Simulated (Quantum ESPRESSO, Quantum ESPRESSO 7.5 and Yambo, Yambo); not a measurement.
**BeTe (F-43m): one start, several treatments of the self-energy**

Aim: compare treatments of exchange, screening and correlation for the gap of BeTe (F-43m).

Calculated with Quantum ESPRESSO 7.5 and Yambo 5.3.0; PBE and many-body steps on it, plane waves.

**The experiments to reproduce.**

- Gap 2.8 eV: absolute (indirect, Gamma to X) gap, second literature value; film (quoted from earlier experiment) (quoted in “The band structure of BeTe - a combined experimental and theoretical study”, 1997, arxiv:cond-mat/9712266).

- Gap 2.7 eV: absolute (indirect, Gamma to X) gap; bulk crystal (quoted from earlier experiment) (quoted in “The band structure of BeTe - a combined experimental and theoretical study”, 1997, arxiv:cond-mat/9712266).

**1. The structure**

It takes space group F-43m (No. 216, cubic). The conventional cell has a = 5.663 Å, b = 5.663 Å, c = 5.663 Å, α = 90.00°, β = 90.00°, γ = 90.00°. Be has 4 Te at 2.45 Å nearest. Nearest to Te lie 4 Be at 2.45 Å. Farther neighbours and most contacts between anions are not listed.

The cell and positions are those that the Materials Project relaxed with its own functionals (PBE, PBE+U or r2SCAN), kept fixed. Spin-orbit coupling is left out unless a step names it.

**2. Empty states on the mesh, 4×4×4 mesh, 549 bands**

This step: Quantum ESPRESSO 7.5; DFT, PBE, plane waves, norm-conserving pseudopotentials.

The sums over transitions need many empty states on a uniform mesh; this step solves for them.

Contents of pw.in:

```
&control
  calculation = 'nscf'
  prefix = 'x'
  outdir = 'o'
  pseudo_dir = 'pseudo'
/
&system
  ibrav = 0
  nat = 2
  ntyp = 2
  ecutwfc = 88.0
  nbnd = 549
  force_symmorphic = .true.
/
&electrons
  conv_thr = 1e-9
  electron_maxstep = 80
  diago_full_acc = .true.
  diago_thr_init = 5e-6
/
ATOMIC_SPECIES
  Be 9.012 Be.upf
  Te 127.6 Te.upf
CELL_PARAMETERS angstrom
  -0.0000000000 2.8314587876 2.8314587876
  2.8314587876 0.0000000000 2.8314587876
  2.8314587876 2.8314587876 0.0000000000
ATOMIC_POSITIONS crystal
  Be 0.0000000000 0.0000000000 0.0000000000
  Te 0.7500000000 0.7500000000 0.7500000000
K_POINTS automatic
  4 4 4 0 0 0
```

Run with:

```
$ OMP_NUM_THREADS=1 mpirun -n 4 pw.x -nk 4 -in pw.in > pw.out
```

What it wrote:

```text
Program PWSCF v.7.5 starts

     This program is part of the open-source Quantum ESPRESSO suite
     for quantum simulation of materials; please cite
         "P. Giannozzi et al., J. Phys.:Condens. Matter 21 395502 (2009);
         "P. Giannozzi et al., J. Phys.:Condens. Matter 29 465901 (2017);
         "P. Giannozzi et al., J. Chem. Phys. 152 154105 (2020);
     in publications or presentations arising from this work. More details at

     Atomic positions and unit cell read from directory:
     o/x.save/

     Message from routine setup:
[...]
68.2968  68.2968  68.9724  68.9724  69.4415  70.2113  70.5064  71.4710
     [... 57 further rows ...]
   292.6801 292.7503 292.9781 292.9781 293.1321 293.1695 293.1695 293.2187
   294.1266 294.5585 294.8534 294.8534 295.2205

          k = 0.3536 0.0000 0.0000 (  4256 PWs)   bands (ev):

     [... further k-points ...]

     highest occupied, lowest unoccupied level (ev):     8.4384   10.4653

     XML data file, pseudopotentials, collected wavefunctions

=------------------------------------------------------------------------------=
   JOB DONE.
=------------------------------------------------------------------------------=
```

It took 1.7 min on 4 MPI ranks of Arm Neoverse V1, shared host; peak memory 1.1 GiB; 6.7 min of CPU time.

This step gave:

```
gap                                                           : 2.027 eV
k of the valence top                                          : 0, 0, 0
k of the conduction bottom                                    : 0, -0.5, -0.5
least direct gap                                              : 3.645 eV
k points computed                                             : 8
lowest point of the top converged band, above the valence top : 286.1555 eV
```

On this mesh the gap is 2.027 eV.

The density comes from a self-consistent run that is not shown.

**3. Conversion and set-up**

This step: Yambo 5.3.0; conversion and set-up on PBE, plane waves, norm-conserving pseudopotentials.

The states are converted to the many-body program's format and the q mesh is built.

Run with:

```
$ (cd o/x.save; p2y > p2y.log; mv SAVE ../..); yambo > setup.log
```

What it wrote:

```text
 Yambo, version 5.3.0

 [02] CORE Variables Setup
 =========================

  [02.01] Unit cells
  ==================

  Cell kind             :  FCC
  Atoms in the cell     :  Be  Te
  number of Be atoms    :  1
  number of Te atoms    :  1

  List of atomic masses
  Mass of Be    :  9.012000
  Mass of Te    :  127.6000

  List of atomic coordinates    : [cc]
  Be1       :  0.000000  0.000000  0.000000  order 1
  Te1       :  8.026022  8.026022  8.026022  order 2

  Alat factors          :  5.350682  5.350682  5.350682 [a.u.]
  Direct lattice volume :  306.3778 [a.u.]
[...]
==========================================

 IBZ Q-points                                      :   8
 BZ  Q-points                                      :   64

 K/Q-points units:
 rlu = crystal or reduced units; cc = cartesian coordinates; iku = interal k-units

 Q [1]          [rlu]:  0.000000  0.000000  0.000000
 Q [2]          [rlu]:  0.54651E-16  0.26895E-16  0.25000
 Q [3]          [rlu]: -0.10930E-15 -0.53790E-16 -0.50000
[...]
Q [7]          [rlu]: -0.91171E-17 -0.50000     -0.50000
 Q [8]          [rlu]:  0.250000 -0.500000 -0.250000

  [03.01] X indexes
  =================

   [03.01.01] Sigma indexes
   ========================

 [06] Game Over & Game summary
```

**4. G0W0, Godby-Needs plasmon pole**

Now the one-shot GW correction: screening in the RPA, then the self-energy of the levels asked for.

This step: G0W0 on PBE, plane waves, norm-conserving pseudopotentials.

Contents of gw2.in:

```
HF_and_locXC
gw0
dyson
ppa
em1d
rim_cut
RandQpts= 1000000
RandGvec= 1 RL
EXXRLvcs= 88 Ry
VXCRLvcs= 352 Ry
Chimod= "HARTREE"
% BndsRnXp
 1 | 232 |
%
NGsBlkXp= 17 Ry
% LongDrXp
 1 | 1 | 1 |
%
% GbndRnge
 1 | 232 |
%
DysSolver= "n"
ExtendOut
PPAPntXp= 27.21138 eV
% QPkrange
 1 | 1 | 13 | 16 |
 7 | 7 | 13 | 16 |
%
```

Run with:

```
$ OMP_NUM_THREADS=1 mpirun -n 4 yambo -F gw2.in -J gw2 -C gw2 > gw2.log
```

What it wrote:

```text
 Yambo, version 5.3.0

 [02] CORE Variables Setup
 =========================

  [... cell, symmetries and grids as in the set-up ...]

  [02.05] Energies & Occupations
  ==============================

  [X] === General ===
  [X] Electronic Temperature                        :  0.000000  0.000000 [eV K]
  [X] Bosonic    Temperature                        :  0.000000  0.000000 [eV K]
  [X] Finite Temperature mode                       : no
  [X] El. density                                   :  0.61673E+24 [cm-3]
  [X] Fermi Level                                   :  8.438418 [eV]

  [X] === Gaps and Widths ===
  [X] Conduction Band Min                           :  2.026900 [eV]
  [X] Valence Band Max                              :  0.000000 [eV]
  [X] Filled Bands                                  :  14
  [X] Empty Bands                                   :    15   549
  [X] Direct Gap                                    :  3.644779 [eV]
  [X] Direct Gap localized at k                     :  1
  [X] Indirect Gap                                  :  2.026900 [eV]
  [X] Indirect Gap between kpts                     :   1   7
  [X] Last valence band width                       :  3.120670 [eV]
  [X] 1st conduction band width                     :  3.269928 [eV]

 [03] Transferred momenta grid and indexing
 ==========================================

 IBZ Q-points                                      :   8
 BZ  Q-points                                      :   64

 K/Q-points units:
 rlu = crystal or reduced units; cc = cartesian coordinates; iku = interal k-units

 Q [1]          [rlu]:  0.000000  0.000000  0.000000
 Q [2]          [rlu]:  0.54651E-16  0.26895E-16  0.25000
 Q [3]          [rlu]: -0.10930E-15 -0.53790E-16 -0.50000
 Q [4]          [rlu]:  0.45585E-17  0.25000      0.25000
 Q [5]          [rlu]:  0.71568E-16  0.25000      0.50000
 Q [6]          [rlu]:  0.40755E-16  0.25000     -0.25000
 Q [7]          [rlu]: -0.91171E-17 -0.50000     -0.50000
 Q [8]          [rlu]:  0.250000 -0.500000 -0.250000

 [04] Coloumb potential Random Integration (RIM)
 ===============================================

  [04.01] RIM initialization
  ==========================

  * Diagonal components only detected *

  8 x (sBL volume)        :  0.101203 [a.u.]
  sBZ random points       :  1000000
  Points outside the sBZ  :   7968281
  RL volume               :  0.809622 [a.u.]
  Integrated volume       :  0.812845 [a.u.]

  [04.02] RIM integrals
  =====================

  Gamma point sphere radius             :  0.084531 [a.u.]
  Points outside the sphere             :   800476
  [Int_sBZ(q=0) 1/q^2]*(Vol_sBZ)^(-1/3) =:  7.776341
                                 should be <:  7.795600

  Summary of Coulomb integrals for non-metallic bands |Q|[au] RIM/Bare

  Q [1] 0.100000E-4 0.997530 * Q [2] 0.254239 1.068480
  Q [4] 0.293569 1.066792 * Q [6] 0.415170 1.029814
  Q [5] 0.486830 1.022655 * Q [3] 0.508477 1.020683
  Q [7] 0.587139 1.017590 * Q [8] 0.656441 1.014612

 [WARNING] [Xp] User bands 1-232 break level degeneracy

 [05] Dipoles
 ============

  [05.01] Setup: observables and procedures
  =========================================

 [06] Dynamic Dielectric Matrix (PPA)
 ====================================

 [WR./gw2//ndb.pp]---------------------------------------------------------------
  Brillouin Zone Q/K grids (IBZ/BZ)                :    8   64    8   64
  RL vectors                                       :   5209 [WF]
  Coulomb cutoff potential                         : none
  Electronic Temperature                           :  0.000000 [K]
  Bosonic    Temperature                           :  0.000000 [K]
  PPA    diel. fun.  energies                      : Perdew, Burke & Ernzerhof(X)+Perdew, Burke & Ernzerhof(C)
  wavefunctions                                    : Perdew, Burke & Ernzerhof(X)+Perdew, Burke & Ernzerhof(C)
  Global Gauge                                     : length
  X matrix size                                    :   387
  X band range                                     :    1  232
  X e/h energy range                               : -1.000000 -1.000000 [eV]
  X Time ordering                                  : R
  X Hxc Kernel                                     : HARTREE
  X Drude frequency                                :  0.000000  0.000000
  X poles                                          :  100.0000 [o/o]
  RL vectors in the sum                            :   5209
  [r,Vnl] included                                 : yes
  Field direction                                  :  0.577350E-5  0.577350E-5  0.577350E-5
  BZ energy Double Grid                            : no
  BZ energy DbGd points                            : 0
  BZ Q point size factor                           : -1.000000
  X Optical Averaged directions                    : none

 [07] Local Exchange-Correlation + Non-Local Fock
 ================================================

 [VXC] Plane waves :   34327
 [EXS] Plane waves :   4285

 QP @ state[ 1 ] K range:  1  1
 QP @ state[ 1 ] b range:  13  16
 QP @ state[ 2 ] K range:   7   7
 QP @ state[ 2 ] b range:  13  16

 [xc] Functional : Perdew, Burke & Ernzerhof(X)+Perdew, Burke & Ernzerhof(C)
 [xc] LIBXC used to calculate xc functional
  PP Number of Atomic Species                      :  2
  NLCC RL compoments                               :   34327
  PP Number of Atomic Species                      :  2
  NLCC RL compoments                               :   34327

 [xc] E_xc :  -22.86069 [Ha]
      E_xc :  -45.72138 [Ry]

  Local XC kind (lXC) : Perdew, Burke & Ernzerhof(X)+Perdew, Burke & Ernzerhof(C)
  Non-Local XC kind (nlXC) : Hartree-Fock

  Corrections @ K [1] :  [eV]
 <13|nlXC|13> = -15.11879 -0.19505E-17 <13|lXC|13> = -13.37049 -0.23606E-16
 <14|nlXC|14> = -15.11868 -0.53456E-17 <14|lXC|14> = -13.37049  0.18882E-15
 <15|nlXC|15> = -5.917808 -0.22010E-17 <15|lXC|15> = -10.43562  0.94414E-16
 <16|nlXC|16> = -5.917764  0.21845E-17 <16|lXC|16> = -10.43562 -0.18882E-15

  Corrections @ K [7] :  [eV]
 <13|nlXC|13> = -14.62236 -0.11660E-16 <13|lXC|13> = -11.87648  0.23409E-19
 <14|nlXC|14> = -14.62233  0.54921E-17 <14|lXC|14> = -11.87648  0.25333E-20
 <15|nlXC|15> = -5.120957 -0.21074E-17 <15|lXC|15> = -8.959032  0.10031E-15
 <16|nlXC|16> = -5.810336  0.63953E-18 <16|lXC|16> = -9.791950  0.94444E-16

 [08] Dyson equation: Newton solver
 ==================================

  [08.01] G0W0 (W PPA)
  ====================

  [  GW  ] Bands range     :    1  232
  [GW/PPA] G damping       :  0.100000 [eV]

  QP @ state[ 1 ] K range:  1  1
  QP @ state[ 1 ] b range:  13  16
  QP @ state[ 2 ] K range:   7   7
  QP @ state[ 2 ] b range:  13  16

   Sc/G bands                                       :    1  232
   Sc/G damping                                     :  0.100000 ev
   Sc bands terminator                              : no
   Sx RL components                                 :   4285

   QP @ state[ 1 ] K range                          :  1  1
   QP @ state[ 1 ] b range                          :  13  16
   QP @ state[ 2 ] K range                          :   7   7
   QP @ state[ 2 ] b range                          :  13  16
   GF energies kind                                 : Perdew, Burke & Ernzerhof(X)+Perdew, Burke & Ernzerhof(C)
   GF WF`s kind                                     : Perdew, Burke & Ernzerhof(X)+Perdew, Burke & Ernzerhof(C)
   Xs energies kind                                 : Perdew, Burke & Ernzerhof(X)+Perdew, Burke & Ernzerhof(C)
   Xs WF`s kind                                     : Perdew, Burke & Ernzerhof(X)+Perdew, Burke & Ernzerhof(C)

 [11] Game Over & Game summary
```

This step gave:

```yaml
g0w0_gap_on_the_points_computed: 2.895 eV
starting_gap_on_the_mesh: 2.027 eV
k_of_the_valence_top: 0, 0, 0
k_of_the_conduction_bottom: 0, -0.5, -0.5
least_direct_g0w0_gap_on_the_computed_points: 4.748 eV
z_at_the_valence_top: 0.8045
z_at_the_conduction_bottom: 0.8171
```

The gap on the mesh goes from 2.03 eV to 2.90 eV, a correction of +0.87 eV.

[end of part 1 of 2]

[Paths, hosts, dates, memory and timing lines, banners, echoed tables and standing remarks are left out of the program output.]

[Logs are printed without paths, hosts, clocks, repeated set-up lines and the standing remarks that a program may print on its own settings, such as how far it seeks lower states.]

[Runs of the session that timed out or met a known fault of the program may be left out.]

[Hosts, paths, dates, database ids (printed as entryN), source tags and the programs' standing remarks are cut or masked in the printed files.]
